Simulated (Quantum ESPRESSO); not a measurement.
# Moments of SrCoO3 from a parallel start

Wanted: the size of the moments of SrCoO3 in the parallel state.

Method: PBE with U = 3.5 eV on Co d (ortho-atomic projectors); plane waves with GBRV 1.5 PBE potentials, no spin-orbit coupling, in Quantum ESPRESSO 7.5.

### Step 1. The structure

It takes space group Pm-3m (No. 221, cubic). Conventional cell: a = 3.829 Å, b = 3.829 Å, c = 3.829 Å, α = 90.00°, β = 90.00°, γ = 90.00°. Nearest to Sr lie 12 O at 2.71 Å. Nearest to Co lie 6 O at 1.91 Å. O has 2 Co at 1.91 Å and 4 Sr at 2.71 Å nearest. Farther neighbours and most contacts between anions are not listed.

The cell comes from the Crystallography Open Database.

### Step 2. Run 1, typed as ferro +

The signs are those of the starting moments on the seeded atoms, the atoms that are given a moment.

pw.in

```
&CONTROL
  calculation = 'scf'
  prefix = 'pwscf'
  outdir = './tmp'
  pseudo_dir = './pseudo'
  disk_io = 'nowf'
/
&SYSTEM
  ibrav = 0
  nat = 5
  ntyp = 3
  ecutwfc = 40
  ecutrho = 280
  nbnd = 33
  occupations = 'smearing'
  smearing = 'fd'
  degauss = 0.00734986
  nspin = 2
  starting_magnetization(1) = 0
  starting_magnetization(2) = 0.1765
  starting_magnetization(3) = 0
/
&ELECTRONS
  conv_thr = 1d-08
  electron_maxstep = 150
  mixing_beta = 0.3
  diago_david_ndim = 4
/
ATOMIC_SPECIES
Sr     87.6200 sr_pbe_v1.uspp.F.UPF
Co     58.9332 co_pbe_v1.2.uspp.F.UPF
O      15.9990 o_pbe_v1.2.uspp.F.UPF
CELL_PARAMETERS angstrom
   3.8289000000    0.0000000000    0.0000000000
   0.0000000000    3.8289000000    0.0000000000
   0.0000000000    0.0000000000    3.8289000000
ATOMIC_POSITIONS crystal
Sr      0.0000000000    0.0000000000    0.0000000000
Co      0.5000000000    0.5000000000    0.5000000000
O       0.5000000000    0.5000000000    0.0000000000
O       0.0000000000    0.5000000000    0.5000000000
O       0.5000000000    0.0000000000    0.5000000000
K_POINTS automatic
6 6 6 0 0 0
HUBBARD {ortho-atomic}
U Co-3d 3.5000
```

On the command line:

```
OMP_NUM_THREADS=1 mpirun -n 2 pw.x -nk 2 -in pw.in > pw.out
```

Log:

```text
Program PWSCF v.7.5 starts

     Message from routine setup:
     using ibrav=0 with symmetry is DISCOURAGED, use correct ibrav instead

     K-points division:     npool     =       2
     Subspace diagonalization in iterative solution of the eigenvalue problem:

     G-vector sticks info
     --------------------
     sticks:   dense  smooth     PW     G-vecs:    dense   smooth      PW
     Sum        1177     673    213                30047    13037    2301

     Using Slab Decomposition

     bravais-lattice index     =            0
     lattice parameter (alat)  =       7.2356  a.u.
     unit-cell volume          =     378.8076 (a.u.)^3
     number of atoms/cell      =            5
     number of atomic types    =            3
     number of electrons       =        45.00
     number of Kohn-Sham states=           33
     kinetic-energy cutoff     =      40.0000  Ry
     charge density cutoff     =     280.0000  Ry
     scf convergence threshold =      1.0E-08
     mixing beta               =       0.3000
     number of iterations used =            8  plain     mixing
     Exchange-correlation= SLA  PW   PBE  PBE
                           (   1   4   3   4   0   0   0)
     Hubbard projectors: ortho-atomic
     Hubbard parameters of DFT+U (Dudarev formulation) in eV:
     U(Co-3d) =  3.5000

     Internal variables: lda_plus_u =T, lda_plus_u_kind = 0

     Internal variables: orbital_resolved =F, hub_pot_fix =F, apply_U = F

     celldm(1)=   7.235572  celldm(2)=   0.000000  celldm(3)=   0.000000
     celldm(4)=   0.000000  celldm(5)=   0.000000  celldm(6)=   0.000000

     crystal axes: (cart. coord. in units of alat)
               a(1) = (   1.000000   0.000000   0.000000 )
               a(2) = (   0.000000   1.000000   0.000000 )
               a(3) = (   0.000000   0.000000   1.000000 )

     reciprocal axes: (cart. coord. in units 2 pi/alat)
               b(1) = (  1.000000  0.000000  0.000000 )
               b(2) = (  0.000000  1.000000  0.000000 )
               b(3) = (  0.000000  0.000000  1.000000 )

     PseudoPot. # 1 for Sr read from file:
     sr_pbe_v1.uspp.F.UPF
     Pseudo is Ultrasoft + core correction, Zval = 10.0
     Generated by new atomic code, or converted to UPF format
     Using radial grid of  883 points,  6 beta functions with:
                l(1) =   0
                l(2) =   0
                l(3) =   1
                l(4) =   1
                l(5) =   2
                l(6) =   2
     Q(r) pseudized with  6 coefficients,  rinner =    1.400   1.400   1.400
                                                       1.400   1.400

     PseudoPot. # 2 for Co read from file:
     co_pbe_v1.2.uspp.F.UPF
     Pseudo is Ultrasoft + core correction, Zval = 17.0
     Generated by new atomic code, or converted to UPF format
     Using radial grid of  863 points,  6 beta functions with:
                l(1) =   0
                l(2) =   0
                l(3) =   1
                l(4) =   1
                l(5) =   2
                l(6) =   2
     Q(r) pseudized with  8 coefficients,  rinner =    1.200   1.200   1.200
                                                       1.200   1.200

     PseudoPot. # 3 for O  read from file:
     o_pbe_v1.2.uspp.F.UPF
     Pseudo is Ultrasoft + core correction, Zval =  6.0
     Generated by new atomic code, or converted to UPF format
     Using radial grid of  737 points,  5 beta functions with:
                l(1) =   0
                l(2) =   0
                l(3) =   1
                l(4) =   1
                l(5) =   2
     Q(r) pseudized with  8 coefficients,  rinner =    0.900   0.900   0.900
                                                       0.900   0.900

     atomic species   valence    mass     pseudopotential
     Sr               10.00    87.62000     Sr( 1.00)
     Co               17.00    58.93320     Co( 1.00)
     O                 6.00    15.99900     O ( 1.00)

     Starting magnetic structure
     atomic species   magnetization
     Sr              0.000
     Co              0.176
     O               0.000

     48 Sym. Ops., with inversion, found

   Cartesian axes

     site n.     atom                  positions (alat units)
         1        Sr     tau(   1) = (   0.0000000   0.0000000   0.0000000  )
         2        Co     tau(   2) = (   0.5000000   0.5000000   0.5000000  )
         3        O      tau(   3) = (   0.5000000   0.5000000   0.0000000  )
         4        O      tau(   4) = (   0.0000000   0.5000000   0.5000000  )
         5        O      tau(   5) = (   0.5000000   0.0000000   0.5000000  )

     number of k points=    20  Fermi-Dirac smearing, width (Ry)=  0.0073
                       cart. coord. in units 2pi/alat
        k(    1) = (   0.0000000   0.0000000   0.0000000), wk =   0.0046296
        k(    2) = (   0.0000000   0.0000000   0.1666667), wk =   0.0277778
        k(    3) = (   0.0000000   0.0000000   0.3333333), wk =   0.0277778
        k(    4) = (   0.0000000   0.0000000  -0.5000000), wk =   0.0138889
        k(    5) = (   0.0000000   0.1666667   0.1666667), wk =   0.0555556
        [... 15 further k-points ...]

     Dense  grid:    30047 G-vectors     FFT dimensions: (  40,  40,  40)

     Smooth grid:    13037 G-vectors     FFT dimensions: (  30,  30,  30)

     Check: negative core charge=   -0.000018
     Generating pointlists ...
     new r_m :   0.2917 (alat units)  2.1105 (a.u.) for type    1
     new r_m :   0.2063 (alat units)  1.4923 (a.u.) for type    2
     new r_m :   0.2063 (alat units)  1.4923 (a.u.) for type    3

     Initial potential from superposition of free atoms

     starting charge      43.9663, renormalised to      45.0000

     negative rho (up, down):  3.307E-02 3.308E-02

     STARTING HUBBARD OCCUPATIONS:

     =================== HUBBARD OCCUPATIONS ===================
     ------------------------ ATOM    2 ------------------------
     Tr[ns(  2)] (up, down, total) =   5.00000  2.00000  7.00000
     Atomic magnetic moment for atom   2 =   3.00000
     [... lines left out ...]
     Number of occupied Hubbard levels =    7.0000

     Atomic wfc used for Hubbard projectors are orthogonalized

     Starting wfcs are   38 randomized atomic wfcs

     Self-consistent Calculation

     iteration #  1     ecut=    40.00 Ry     beta= 0.30
     Davidson diagonalization with overlap
     ethr =  1.00E-02,  avg # of iterations =  3.6

     =================== HUBBARD OCCUPATIONS ===================
     ------------------------ ATOM    2 ------------------------
     Tr[ns(  2)] (up, down, total) =   4.81782  0.43702  5.25484
     Atomic magnetic moment for atom   2 =   4.38081
     [... lines left out ...]
     Number of occupied Hubbard levels =    5.2548

     negative rho (up, down):  3.286E-02 3.286E-02

     total energy              =    -464.32234157 Ry
     estimated scf accuracy    <       5.12668875 Ry

     total magnetization       =     4.74 Bohr mag/cell
     absolute magnetization    =     4.74 Bohr mag/cell

     iteration #  2     ecut=    40.00 Ry     beta= 0.30
     Davidson diagonalization with overlap
     ethr =  1.00E-02,  avg # of iterations =  2.1

     negative rho (up, down):  3.288E-02 3.288E-02

     total energy              =    -464.38169848 Ry
     estimated scf accuracy    <       8.09348257 Ry

     total magnetization       =     0.92 Bohr mag/cell
     absolute magnetization    =     0.92 Bohr mag/cell

     iteration #  3     ecut=    40.00 Ry     beta= 0.30
     Davidson diagonalization with overlap
     ethr =  1.00E-02,  avg # of iterations =  1.9

     negative rho (up, down):  3.301E-02 3.300E-02

     total energy              =    -465.40156167 Ry
     estimated scf accuracy    <       1.30579986 Ry

     total magnetization       =     4.49 Bohr mag/cell
     absolute magnetization    =     4.49 Bohr mag/cell

     [... further iterations left out ...]

     iteration # 16     ecut=    40.00 Ry     beta= 0.30
     Davidson diagonalization with overlap
     ethr =  3.30E-10,  avg # of iterations =  2.0

     negative rho (up, down):  3.383E-02 3.372E-02

     total energy              =    -465.53473721 Ry
     estimated scf accuracy    <       0.00000003 Ry

     total magnetization       =     3.12 Bohr mag/cell
     absolute magnetization    =     3.24 Bohr mag/cell

     iteration # 17     ecut=    40.00 Ry     beta= 0.30
     Davidson diagonalization with overlap
     ethr =  7.55E-11,  avg # of iterations =  2.0

     negative rho (up, down):  3.383E-02 3.372E-02

     total energy              =    -465.53473727 Ry
     estimated scf accuracy    <       0.00000004 Ry

     total magnetization       =     3.12 Bohr mag/cell
     absolute magnetization    =     3.24 Bohr mag/cell

     iteration # 18     ecut=    40.00 Ry     beta= 0.30
     Davidson diagonalization with overlap
     ethr =  7.55E-11,  avg # of iterations =  1.0

     negative rho (up, down):  3.383E-02 3.372E-02

     total energy              =    -465.53473727 Ry
     estimated scf accuracy    <       0.00000001 Ry

     total magnetization       =     3.12 Bohr mag/cell
     absolute magnetization    =     3.24 Bohr mag/cell

     iteration # 19     ecut=    40.00 Ry     beta= 0.30
     Davidson diagonalization with overlap
     ethr =  2.53E-11,  avg # of iterations =  1.9

     negative rho (up, down):  3.383E-02 3.372E-02

     Magnetic moment per site  (integrated on atomic sphere of radius R)
     atom   1 (R=0.292)  charge=  7.5327  magn=  0.0103
     atom   2 (R=0.206)  charge= 13.9888  magn=  2.3604
     atom   3 (R=0.206)  charge=  5.2475  magn=  0.1792
     atom   4 (R=0.206)  charge=  5.2475  magn=  0.1792
     atom   5 (R=0.206)  charge=  5.2475  magn=  0.1792

     End of self-consistent calculation

     =================== HUBBARD OCCUPATIONS ===================
     ------------------------ ATOM    2 ------------------------
     Tr[ns(  2)] (up, down, total) =   4.72263  2.33248  7.05511
     Atomic magnetic moment for atom   2 =   2.39014
     [... lines left out ...]
     Number of occupied Hubbard levels =    7.0551

     [... lines left out ...]
     the Fermi energy is    10.5714 ev

!    total energy              =    -465.53473727 Ry
     estimated scf accuracy    <          1.6E-10 Ry
     smearing contrib. (-TS)   =      -0.00669495 Ry
     internal energy E=F+TS    =    -465.52804233 Ry

     The total energy is F=E-TS. E is the sum of the following terms:
     one-electron contribution =    -262.12388778 Ry
     hartree contribution      =     156.35393945 Ry
     xc contribution           =     -72.87808704 Ry
     ewald contribution        =    -287.05926041 Ry
     Hubbard energy            =       0.17925346 Ry

     total magnetization       =     3.12 Bohr mag/cell
     absolute magnetization    =     3.24 Bohr mag/cell

     convergence has been achieved in  19 iterations

=------------------------------------------------------------------------------=
   JOB DONE.
=------------------------------------------------------------------------------=
```

Run time: 20 s. Hardware: 2 MPI ranks of Intel Xeon 6975P-C (Granite Rapids), shared host; peak memory 0.28 GiB.

Spin moment in the atom's sphere by atom:

```
atom  spin moment in the atom's sphere (μB)
 Sr1                                   0.01
 Co2                                   2.36
  O3                                   0.18
  O4                                   0.18
  O5                                   0.18
```

This step gave:

- smearing term TS: 0.09109 eV
- magnetization: 3.121 μB
- absolute magnetization: 3.239 μB
- final state: ferromagnetic

### Step 3. Run 2 (no spin polarisation)

pw.in, as its differences from that of step 2:

```diff
@@ -13,3 +13,3 @@
   ecutrho = 280
-  nbnd = 33
+  nbnd = 32
   occupations = 'smearing'
@@ -17,6 +17,2 @@
   degauss = 0.00734986
-  nspin = 2
-  starting_magnetization(1) = 0
-  starting_magnetization(2) = 0.1765
-  starting_magnetization(3) = 0
 /
```

Log:

```text
[banner, memory and clock lines left out]
Program PWSCF v.7.5 starts

     Message from routine setup:
     using ibrav=0 with symmetry is DISCOURAGED, use correct ibrav instead

     bravais-lattice index     =            0
     lattice parameter (alat)  =       7.2356  a.u.
     unit-cell volume          =     378.8076 (a.u.)^3
     number of atoms/cell      =            5
     number of atomic types    =            3
     number of electrons       =        45.00
     number of Kohn-Sham states=           32
     kinetic-energy cutoff     =      40.0000  Ry
     charge density cutoff     =     280.0000  Ry
     scf convergence threshold =      1.0E-08
     mixing beta               =       0.3000
     number of iterations used =            8  plain     mixing
     Exchange-correlation= SLA  PW   PBE  PBE
                           (   1   4   3   4   0   0   0)
     Hubbard projectors: ortho-atomic
     Hubbard parameters of DFT+U (Dudarev formulation) in eV:
     U(Co-3d) =  3.5000

     Internal variables: lda_plus_u =T, lda_plus_u_kind = 0

     Internal variables: orbital_resolved =F, hub_pot_fix =F, apply_U = F

     celldm(1)=   7.235572  celldm(2)=   0.000000  celldm(3)=   0.000000
     celldm(4)=   0.000000  celldm(5)=   0.000000  celldm(6)=   0.000000

     crystal axes: (cart. coord. in units of alat)
               a(1) = (   1.000000   0.000000   0.000000 )
               a(2) = (   0.000000   1.000000   0.000000 )
               a(3) = (   0.000000   0.000000   1.000000 )

     reciprocal axes: (cart. coord. in units 2 pi/alat)
               b(1) = (  1.000000  0.000000  0.000000 )
               b(2) = (  0.000000  1.000000  0.000000 )
               b(3) = (  0.000000  0.000000  1.000000 )

     PseudoPot. # 1 for Sr read from file:
     sr_pbe_v1.uspp.F.UPF
     Pseudo is Ultrasoft + core correction, Zval = 10.0

     PseudoPot. # 2 for Co read from file:
     co_pbe_v1.2.uspp.F.UPF
     Pseudo is Ultrasoft + core correction, Zval = 17.0

     PseudoPot. # 3 for O  read from file:
     o_pbe_v1.2.uspp.F.UPF
     Pseudo is Ultrasoft + core correction, Zval =  6.0

     atomic species   valence    mass     pseudopotential
     Sr               10.00    87.62000     Sr( 1.00)
     Co               17.00    58.93320     Co( 1.00)
     O                 6.00    15.99900     O ( 1.00)

     48 Sym. Ops., with inversion, found

   Cartesian axes

     site n.     atom                  positions (alat units)
         1        Sr     tau(   1) = (   0.0000000   0.0000000   0.0000000  )
         2        Co     tau(   2) = (   0.5000000   0.5000000   0.5000000  )
         3        O      tau(   3) = (   0.5000000   0.5000000   0.0000000  )
         4        O      tau(   4) = (   0.0000000   0.5000000   0.5000000  )
         5        O      tau(   5) = (   0.5000000   0.0000000   0.5000000  )

     number of k points=    20  Fermi-Dirac smearing, width (Ry)=  0.0073
                       cart. coord. in units 2pi/alat
        k(    1) = (   0.0000000   0.0000000   0.0000000), wk =   0.0092593
        k(    2) = (   0.0000000   0.0000000   0.1666667), wk =   0.0555556
        k(    3) = (   0.0000000   0.0000000   0.3333333), wk =   0.0555556
        k(    4) = (   0.0000000   0.0000000  -0.5000000), wk =   0.0277778
        k(    5) = (   0.0000000   0.1666667   0.1666667), wk =   0.1111111
        [... 15 further k-points ...]

     Dense  grid:    30047 G-vectors     FFT dimensions: (  40,  40,  40)

     Smooth grid:    13037 G-vectors     FFT dimensions: (  30,  30,  30)

     Check: negative core charge=   -0.000018

     Initial potential from superposition of free atoms

     starting charge      43.9663, renormalised to      45.0000

     negative rho (up, down):  6.614E-02 0.000E+00

     STARTING HUBBARD OCCUPATIONS:

     =================== HUBBARD OCCUPATIONS ===================
     ------------------------ ATOM    2 ------------------------
     Tr[ns(  2)] =   7.00000
     [... lines left out ...]
     Number of occupied Hubbard levels =    7.0000

     Atomic wfc used for Hubbard projectors are orthogonalized

     Starting wfcs are   38 randomized atomic wfcs

     Self-consistent Calculation

     iteration #  1     ecut=    40.00 Ry     beta= 0.30
     Davidson diagonalization with overlap
     ethr =  1.00E-02,  avg # of iterations =  3.0

     =================== HUBBARD OCCUPATIONS ===================
     ------------------------ ATOM    2 ------------------------
     Tr[ns(  2)] =   5.42158
     [... lines left out ...]
     Number of occupied Hubbard levels =    5.4216

     negative rho (up, down):  6.572E-02 0.000E+00

     total energy              =    -463.94154097 Ry
     estimated scf accuracy    <       5.56112822 Ry

     iteration #  2     ecut=    40.00 Ry     beta= 0.30
     Davidson diagonalization with overlap
     ethr =  1.00E-02,  avg # of iterations =  2.3

     negative rho (up, down):  6.575E-02 0.000E+00

     total energy              =    -464.46202329 Ry
     estimated scf accuracy    <       9.59442855 Ry

     [... further iterations left out ...]

     iteration # 14     ecut=    40.00 Ry     beta= 0.30
     Davidson diagonalization with overlap
     ethr =  2.14E-10,  avg # of iterations =  2.4

     negative rho (up, down):  6.756E-02 0.000E+00

     total energy              =    -465.51402905 Ry
     estimated scf accuracy    <       0.00000009 Ry

     iteration # 15     ecut=    40.00 Ry     beta= 0.30
     Davidson diagonalization with overlap
     ethr =  1.95E-10,  avg # of iterations =  1.0

     negative rho (up, down):  6.756E-02 0.000E+00

     End of self-consistent calculation

     =================== HUBBARD OCCUPATIONS ===================
     ------------------------ ATOM    2 ------------------------
     Tr[ns(  2)] =   7.22016
     [... lines left out ...]
     Number of occupied Hubbard levels =    7.2202
     [... lines left out ...]
     the Fermi energy is     9.8683 ev

!    total energy              =    -465.51402906 Ry
     estimated scf accuracy    <          5.1E-09 Ry
     smearing contrib. (-TS)   =      -0.01353062 Ry
     internal energy E=F+TS    =    -465.50049844 Ry

     The total energy is F=E-TS. E is the sum of the following terms:
     one-electron contribution =    -262.75990722 Ry
     hartree contribution      =     156.96009588 Ry
     xc contribution           =     -72.78562751 Ry
     ewald contribution        =    -287.05926041 Ry
     Hubbard energy            =       0.14420083 Ry

     convergence has been achieved in  15 iterations
```

Elapsed: 11 s, on 2 MPI ranks; peak memory 0.29 GiB; 21 s of CPU time.

Read from the output:

* smearing term TS: 0.1841 eV
* final state: non-magnetic (no spin polarisation)

### Step 4. Ranking

An order is kept where moments of 0.15 μB or more survive with the typed signs; meshes match where a doubled cell samples the same k points as the first cell.

Orders:

```
               start    final state  typed order kept  energy over the lowest (meV a seeded atom)  largest site moment (μB)  net moment (μB a cell of the first run)  mesh matched  CPU time (s)
             ferro +  ferromagnetic               yes                                           0                      2.36                                    3.121           yes         39.93
no spin polarisation   non-magnetic                 -                                       281.8                         0                                        0           yes         20.79
```

(Continued in part 2 of 2.)

[Logs and program files are shortened in this print: banners, set-up blocks, solver, clock and traceback lines can be left out without a mark of their own.]

[Logs are printed without paths, hosts, clocks, repeated set-up lines and the standing remarks that a program may print on its own settings, such as how far it seeks lower states.]

[Hosts, paths, dates, database ids (printed as entryN), source tags and the programs' standing remarks are cut or masked in the printed files.]

[Where a cell is said to come from a database of computed structures, the database is the Materials Project.]
